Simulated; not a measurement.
# Be_i (9-fold void) in Be3N2 (P6_3/mmc), charge +2

Wanted: the geometry of Be_i (9-fold void) at charge +2 in Be3N2 (P6_3/mmc), and the states that it brings. We take a cell of 120 host atoms with 1 Be put in.

Main program and level: unnamed code; plane-wave PAW DFT, PBEsol and r2SCAN; relaxation and single points of a defect supercell at fixed charge in a uniform background.

Most raw output is cut from this account.

**1. Set-up**

The cell holds 121 atoms: 73 Be and 48 N. Cell: a = 9.829 Å, b = 9.829 Å, c = 9.710 Å, α = 90.0°, β = 90.0°, γ = 120.0°. It derives from Be3N2 (space group P6_3/mmc). Nearest the centre at fractional (0.500, 0.833, 0.836): Be121 at 0.00 Å, N118 at 1.84 Å, Be107 at 1.84 Å, Be48 at 1.84 Å, N60 at 1.84 Å, N89 at 1.84 Å, Be76 at 1.84 Å, Be97 at 1.84 Å. The cell carries charge +2.

The host's dielectric constants go in as inputs: (4.54, 4.54, 5.47) for the electrons alone, (11.71, 11.71, 32.82) with the ions, from a response run on this crystal (DFPT, PBEsol) at that run's own cell.

The cell's shortest repeat is 9.7 Å.

**2. Relaxation, PBEsol**

Each atom starts 0.05 Å or so off its site in a random direction: a symmetric start keeps its symmetry, and would miss off-centre moves and Jahn–Teller distortions. Forces are taken at one point at (¼, ¼, ¼). The cell holds 2 electrons fewer than the neutral one, with a uniform background that keeps it neutral on the whole.

The input, qp2.relax/input.yaml:

```yaml
crystal:
  lattice:
    - [8.51188336, 4.91433815, 0.0]
    - [-8.51188336, 4.91433815, 0.0]
    - [0.0, 0.0, 9.71005664]
  atoms:
    - { symbol: Be, position: [0.0, 0.33333333, 0.07824696] }
    - { symbol: Be, position: [0.16666667, 0.16666667, 0.07824696] }
    - { symbol: Be, position: [0.33333333, 0.0, 0.07824696] }
    - { symbol: Be, position: [0.0, 0.16666667, 0.57824696] }
    - { symbol: Be, position: [0.16666667, 0.0, 0.57824696] }
    - { symbol: Be, position: [0.33333333, 0.33333333, 0.57824696] }
    - { symbol: Be, position: [0.0, 0.16666667, 0.92175304] }
    - { symbol: Be, position: [0.16666667, 0.0, 0.92175304] }
    - { symbol: Be, position: [0.33333333, 0.33333333, 0.92175304] }
    - { symbol: Be, position: [0.0, 0.33333333, 0.42175304] }
    - { symbol: Be, position: [0.16666667, 0.16666667, 0.42175304] }
    - { symbol: Be, position: [0.33333333, 0.0, 0.42175304] }
    - { symbol: Be, position: [0.0, 0.0, 0.25] }
    - { symbol: Be, position: [0.16666667, 0.33333333, 0.25] }
    - { symbol: Be, position: [0.33333333, 0.16666667, 0.25] }
    - { symbol: Be, position: [0.0, 0.0, 0.75] }
    - { symbol: Be, position: [0.16666667, 0.33333333, 0.75] }
    - { symbol: Be, position: [0.33333333, 0.16666667, 0.75] }
    - { symbol: "N", position: [0.0, 0.0, 0.0] }
    - { symbol: "N", position: [0.16666667, 0.33333333, 0.0] }
    - { symbol: "N", position: [0.33333333, 0.16666667, 0.0] }
    - { symbol: "N", position: [0.0, 0.0, 0.5] }
    - { symbol: "N", position: [0.16666667, 0.33333333, 0.5] }
    - { symbol: "N", position: [0.33333333, 0.16666667, 0.5] }
    - { symbol: "N", position: [0.0, 0.33333333, 0.25] }
    - { symbol: "N", position: [0.16666667, 0.16666667, 0.25] }
    - { symbol: "N", position: [0.33333333, 0.0, 0.25] }
    - { symbol: "N", position: [0.0, 0.16666667, 0.75] }
    - { symbol: "N", position: [0.16666667, 0.0, 0.75] }
    - { symbol: "N", position: [0.33333333, 0.33333333, 0.75] }
    - { symbol: Be, position: [0.0, 0.83333333, 0.07824696] }
    - { symbol: Be, position: [0.16666667, 0.66666667, 0.07824696] }
    - { symbol: Be, position: [0.33333333, 0.5, 0.07824696] }
    - { symbol: Be, position: [0.0, 0.66666667, 0.57824696] }
    - { symbol: Be, position: [0.16666667, 0.5, 0.57824696] }
    - { symbol: Be, position: [0.33333333, 0.83333333, 0.57824696] }
    - { symbol: Be, position: [0.0, 0.66666667, 0.92175304] }
    - { symbol: Be, position: [0.16666667, 0.5, 0.92175304] }
    - { symbol: Be, position: [0.33333333, 0.83333333, 0.92175304] }
    - { symbol: Be, position: [0.0, 0.83333333, 0.42175304] }
    - { symbol: Be, position: [0.16666667, 0.66666667, 0.42175304] }
    - { symbol: Be, position: [0.33333333, 0.5, 0.42175304] }
    - { symbol: Be, position: [0.0, 0.5, 0.25] }
    - { symbol: Be, position: [0.16666667, 0.83333333, 0.25] }
    - { symbol: Be, position: [0.33333333, 0.66666667, 0.25] }
    - { symbol: Be, position: [0.0, 0.5, 0.75] }
    - { symbol: Be, position: [0.16666667, 0.83333333, 0.75] }
    - { symbol: Be, position: [0.33333333, 0.66666667, 0.75] }
    - { symbol: "N", position: [0.0, 0.5, 0.0] }
    - { symbol: "N", position: [0.16666667, 0.83333333, 0.0] }
    - { symbol: "N", position: [0.33333333, 0.66666667, 0.0] }
    - { symbol: "N", position: [0.0, 0.5, 0.5] }
    - { symbol: "N", position: [0.16666667, 0.83333333, 0.5] }
    - { symbol: "N", position: [0.33333333, 0.66666667, 0.5] }
    - { symbol: "N", position: [0.0, 0.83333333, 0.25] }
    - { symbol: "N", position: [0.16666667, 0.66666667, 0.25] }
    - { symbol: "N", position: [0.33333333, 0.5, 0.25] }
    - { symbol: "N", position: [0.0, 0.66666667, 0.75] }
    - { symbol: "N", position: [0.16666667, 0.5, 0.75] }
    - { symbol: "N", position: [0.33333333, 0.83333333, 0.75] }
    - { symbol: Be, position: [0.5, 0.33333333, 0.07824696] }
    - { symbol: Be, position: [0.66666667, 0.16666667, 0.07824696] }
    - { symbol: Be, position: [0.83333333, 0.0, 0.07824696] }
    - { symbol: Be, position: [0.5, 0.16666667, 0.57824696] }
    - { symbol: Be, position: [0.66666667, 0.0, 0.57824696] }
    - { symbol: Be, position: [0.83333333, 0.33333333, 0.57824696] }
    - { symbol: Be, position: [0.5, 0.16666667, 0.92175304] }
    - { symbol: Be, position: [0.66666667, 0.0, 0.92175304] }
    - { symbol: Be, position: [0.83333333, 0.33333333, 0.92175304] }
    - { symbol: Be, position: [0.5, 0.33333333, 0.42175304] }
    - { symbol: Be, position: [0.66666667, 0.16666667, 0.42175304] }
    - { symbol: Be, position: [0.83333333, 0.0, 0.42175304] }
    - { symbol: Be, position: [0.5, 0.0, 0.25] }
    - { symbol: Be, position: [0.66666667, 0.33333333, 0.25] }
    - { symbol: Be, position: [0.83333333, 0.16666667, 0.25] }
    - { symbol: Be, position: [0.5, 0.0, 0.75] }
    - { symbol: Be, position: [0.66666667, 0.33333333, 0.75] }
    - { symbol: Be, position: [0.83333333, 0.16666667, 0.75] }
    - { symbol: "N", position: [0.5, 0.0, 0.0] }
    - { symbol: "N", position: [0.66666667, 0.33333333, 0.0] }
    - { symbol: "N", position: [0.83333333, 0.16666667, 0.0] }
    - { symbol: "N", position: [0.5, 0.0, 0.5] }
    - { symbol: "N", position: [0.66666667, 0.33333333, 0.5] }
    - { symbol: "N", position: [0.83333333, 0.16666667, 0.5] }
    - { symbol: "N", position: [0.5, 0.33333333, 0.25] }
    - { symbol: "N", position: [0.66666667, 0.16666667, 0.25] }
    - { symbol: "N", position: [0.83333333, 0.0, 0.25] }
    - { symbol: "N", position: [0.5, 0.16666667, 0.75] }
    - { symbol: "N", position: [0.66666667, 0.0, 0.75] }
    - { symbol: "N", position: [0.83333333, 0.33333333, 0.75] }
    - { symbol: Be, position: [0.5, 0.83333333, 0.07824696] }
    - { symbol: Be, position: [0.66666667, 0.66666667, 0.07824696] }
    - { symbol: Be, position: [0.83333333, 0.5, 0.07824696] }
    - { symbol: Be, position: [0.5, 0.66666667, 0.57824696] }
    - { symbol: Be, position: [0.66666667, 0.5, 0.57824696] }
    - { symbol: Be, position: [0.83333333, 0.83333333, 0.57824696] }
    - { symbol: Be, position: [0.5, 0.66666667, 0.92175304] }
    - { symbol: Be, position: [0.66666667, 0.5, 0.92175304] }
    - { symbol: Be, position: [0.83333333, 0.83333333, 0.92175304] }
    - { symbol: Be, position: [0.5, 0.83333333, 0.42175304] }
    - { symbol: Be, position: [0.66666667, 0.66666667, 0.42175304] }
    - { symbol: Be, position: [0.83333333, 0.5, 0.42175304] }
    - { symbol: Be, position: [0.5, 0.5, 0.25] }
    - { symbol: Be, position: [0.66666667, 0.83333333, 0.25] }
    - { symbol: Be, position: [0.83333333, 0.66666667, 0.25] }
    - { symbol: Be, position: [0.5, 0.5, 0.75] }
    - { symbol: Be, position: [0.66666667, 0.83333333, 0.75] }
    - { symbol: Be, position: [0.83333333, 0.66666667, 0.75] }
    - { symbol: "N", position: [0.5, 0.5, 0.0] }
    - { symbol: "N", position: [0.66666667, 0.83333333, 0.0] }
    - { symbol: "N", position: [0.83333333, 0.66666667, 0.0] }
    - { symbol: "N", position: [0.5, 0.5, 0.5] }
    - { symbol: "N", position: [0.66666667, 0.83333333, 0.5] }
    - { symbol: "N", position: [0.83333333, 0.66666667, 0.5] }
    - { symbol: "N", position: [0.5, 0.83333333, 0.25] }
    - { symbol: "N", position: [0.66666667, 0.66666667, 0.25] }
    - { symbol: "N", position: [0.83333333, 0.5, 0.25] }
    - { symbol: "N", position: [0.5, 0.66666667, 0.75] }
    - { symbol: "N", position: [0.66666667, 0.5, 0.75] }
    - { symbol: "N", position: [0.83333333, 0.83333333, 0.75] }
    - { symbol: Be, position: [0.5, 0.833333, 0.835757] }
  host:
    repeats: [2, 2, 1]
    atoms:
      - { symbol: Be, position: [0.0, 0.66666667, 0.07824696] }
      - { symbol: Be, position: [0.33333333, 0.33333333, 0.07824696] }
      # ... 28 more atoms of the perfect host
total_charge: 2
basis:
  ecutwfc: 420
  xc_grid: 2
hamiltonian:
  xc: pbesol
kpoints:
  mp_grid: { grid: [1, 1, 1], shift: [0.25, 0.25, 0.25] }
scf:
  occupations: { method: fixed }
  max_iter: 80
output:
  forces: true
  charged_corrections:
    epsilon: [4.54, 4.54, 5.47]
    static_epsilon: [11.71, 11.71, 32.82]
    defect_position: [0.5, 0.833333, 0.835757]
relax:
  f_tol: 0.02
  max_steps: 80
  random_displacement: { amplitude: 0.05, seed: 5312 }
checkpoint:
  write: "../qp2.relax.run"
  compress: false
  write_wavefunctions: true
  write_every: 100000
```

Command:

```
$ dft run input.yaml --threads 4 --pin off --max-ram 7536MiB --backend cpu --events-out ev --progress --plain --runs-dir out
```

Elapsed: 79 s, on 4 threads of Arm Neoverse V1, shared host; peak memory 1.7 GiB; 5 min of CPU time.

Step by step:

```tsv
step	energy less that of the first step (eV)	largest force component (eV/Å)
1	0.0000	3.9622
2	-3.5255	2.1053
3	-5.3287	0.6943
4	-5.6167	0.1577
5	-5.6219	0.0151
6	-5.6219	0.0151
```

The atoms that moved most (Å, from the sites as typed, ahead of the random displacement, the mean shift of all atoms taken out):

```tsv
atom	dx	dy	dz	length
Be48	0.000	-0.147	-0.391	0.418
Be76	-0.126	0.073	-0.391	0.418
Be107	0.126	0.073	-0.391	0.417
Be121	0.000	-0.001	-0.398	0.398
Be35	0.000	-0.161	-0.013	0.161
Be64	-0.139	0.079	-0.013	0.161
Be96	0.139	0.079	-0.013	0.160
N54	0.000	-0.018	0.129	0.130
```

The largest force component ends at 0.0151 eV/Å, within the tolerance of 0.02 eV/Å. The energy fell by 5.62 eV, counted from the randomly displaced start.

Neighbours of Be121 at the end:

```tsv
atom	distance (Å)
N118	1.620
N60	1.620
N89	1.621
Be48	1.966
Be107	1.966
Be76	1.966
Be97	2.157
Be68	2.158
Be39	2.158
```

**3. Single point on the relaxed structure**

Defect states can disperse in a cell of this size, so the energy is taken again at a 2×2×2 shifted mesh, on the relaxed structure. This run also reports how far each state near the gap is spread.

The sampling is now a 2×2×2 shifted mesh.

The input, qp2.point/input.yaml:

```yaml
crystal:
  checkpoint: "../qp2.relax.run"
  host: checkpoint
total_charge: 2
basis:
  ecutwfc: 420
  xc_grid: 2
hamiltonian:
  xc: pbesol
kpoints:
  mp_grid: { grid: [2, 2, 2], shift: [0.5, 0.5, 0.5] }
scf:
  occupations: { method: fermi_dirac, width: 0.01 }
  max_iter: 80
output:
  forces: true
  eigenvalues: true
  charged_corrections:
    epsilon: [4.54, 4.54, 5.47]
    static_epsilon: [11.71, 11.71, 32.82]
    defect_position: [0.5, 0.833333, 0.835757]
  eigenstates: { localisation: true }
  populations: true
  band_densities: [{ bands: [v1, v1] }, { bands: [c1, c1] }]
  write_density: true
  write_potential: true
  volumetric_format: npy
checkpoint:
  read: "../qp2.relax.run"
  write: "../qp2.point.run"
  compress: false
  write_wavefunctions: false
  write_every: 100000
```

Run time: 2.1 min. Hardware: 4 threads; peak memory 4.7 GiB; 7.7 min of CPU time.

Under PBEsol at a 2×2×2 shifted mesh the largest force component on this structure is 0.01 eV/Å.

From eigenstates.tsv, first k-point; energies on the run's zero. The participation number counts the atoms that a state is spread over, of 121; bands count from 0.

```tsv
spin	band	energy (eV)	occupation	participation	largest share on	share
both	186	7.294	2.00	58.0	N24	0.03
both	187	7.376	2.00	52.2	N28	0.04
both	188	7.460	2.00	49.9	N56	0.05
both	189	7.498	2.00	54.9	N86	0.05
both	190	7.505	2.00	52.4	N27	0.04
both	191	7.786	2.00	52.3	N25	0.04
both	192	11.759	0.00	17.7	Be121	0.21
both	193	12.366	0.00	101.1	Be100	0.02
both	194	12.426	0.00	87.8	Be100	0.02
both	195	12.650	0.00	72.0	Be121	0.04
both	196	12.966	0.00	83.8	Be47	0.03
```

Under PBEsol at the first k-point of a 2×2×2 shifted mesh, the highest filled state is spread over 52 of 121 atoms, and the lowest empty one, 3.97 eV above it, is spread over 18 of 121 atoms.

Valence electrons by atom (Löwdin), nearest atoms first, with the excess over far atoms of the same element, which can also hold differences between inequivalent host sites (the log counts sites from 0):

```tsv
atom	distance from the centre (Å)	electrons	excess
Be121	0.40	0.532	0.014
N89	1.76	6.817	-0.001
N60	1.77	6.817	-0.001
N118	1.77	6.817	-0.001
Be68	1.94	0.524	0.006
Be39	1.94	0.523	0.006
Be97	1.94	0.524	0.006
Be76	2.16	0.511	-0.006
```

Smooth density of the highest filled band in the ac plane at fractional y = 0.833, through the centre, with atoms of Be and N within 0.45 Å of it.

Ten steps, logarithmic in the rise over the least value, from '0' (0.000 Å⁻³) to '9' (0.052 Å⁻³), each cell a mean:
```
0135555320100001354553100000
0022212210000000121122100000
0000000000000000000000000000
0000000010000000000001100100
0000001232221000000023434320
0001101355542000011135777630
0000001233442000011135656530
0000000010110000001023213310
0000000000000000000000000100
0011100100000000121111000000
0024433210000001355453100000
0136765310000001467764100000
0024455310000001344443100000
0001122100000000110111000000
0000000000001000000000000000
1232000000023213320000000132
4664212100146757641121001366
9976333210158999753332101589
7875323200147868752232101478
3543101000024324431110000244
0111000000001001100000000111
0000001000000000110010000000
0023244200000001344442100000
0146776410000002477764100000
```
Columns run along a (9.8 Å), rows up along c (9.7 Å). Atoms in or near the plane, at fractional coordinates: Be at (0.00, 0.08), Be at (0.33, 0.57), Be at (0.33, 0.93), Be at (0.00, 0.42), Be at (0.17, 0.25), Be at (0.17, 0.75), N at (0.17, 0.00), N at (0.17, 0.50), N at (0.00, 0.25), N at (0.34, 0.75), Be at (0.50, 0.08), Be at (0.85, 0.58), Be at (0.83, 0.92), Be at (0.50, 0.43) and more.

Smooth density of the lowest empty band in the ac plane at fractional y = 0.833, through the centre, with atoms of Be and N within 0.45 Å of it.

Ten steps, logarithmic in the rise over the least value, from '_' (0.00 Å⁻³) to '@' (0.23 Å⁻³), each cell a mean:
```
______--++**==....__::--++****++::++##++..__......______
______..::::..::::..==**##%%%%##**::----::______________
________..::------..==##%%@@@@@@##++..__..______________
____..::--========::--**%%@@@@@@##++::__________________
______::--======++++----++******==--..________::::..____
________..::::::--++--::--**##++::____________::::______
______::----::::--++--::++**##**==::..________::..______
____..::--======++==::::==++**++==::..________....______
______..::::--====--..::--======--::____________________
________......::--::..::--------::..____________________
______::====::______....::::::::..______________________
______--++++==..__________....____..::....__....________
______::====::..__________________..::..__........______
__......::::..____________________________..::::::......
__....::......__________________________..::::::::::....
__....::----::..______________________....::::::........
......::----::..____________________....................
::............______________..________..______________..
::......::::..______________..______........________....
......::----::..____________________..::----::::::......
__..::::::::....____________________..--======----::::..
__..::....__________......______....__--==++====--::::..
........::--::______....________::--::==========--::..__
..____::==**++..________..::--..::**##==--------::..____
```
Columns run along a (9.8 Å), rows up along c (9.7 Å). Atoms in or near the plane, at fractional coordinates: Be at (0.00, 0.08), Be at (0.33, 0.57), Be at (0.33, 0.93), Be at (0.00, 0.42), Be at (0.17, 0.25), Be at (0.17, 0.75), N at (0.17, 0.00), N at (0.17, 0.50), N at (0.00, 0.25), N at (0.34, 0.75), Be at (0.50, 0.08), Be at (0.85, 0.58), Be at (0.83, 0.92), Be at (0.50, 0.43) and more.

(Part 1 of 2 ends here.)

[Logs are printed without paths, hosts, clocks, repeated set-up lines and the standing remarks that a program may print on its own settings, such as how far it seeks lower states.]

[Hosts, paths, dates, database ids (printed as entryN), source tags and the programs' standing remarks are cut or masked in the printed files.]

[A defect's name tells the site on which it was built; relaxed atoms can leave that site.]

[For some hosts the program warned that the k-mesh of the response run may be too coarse for force constants and the static dielectric constant; such warnings are not shown here.]
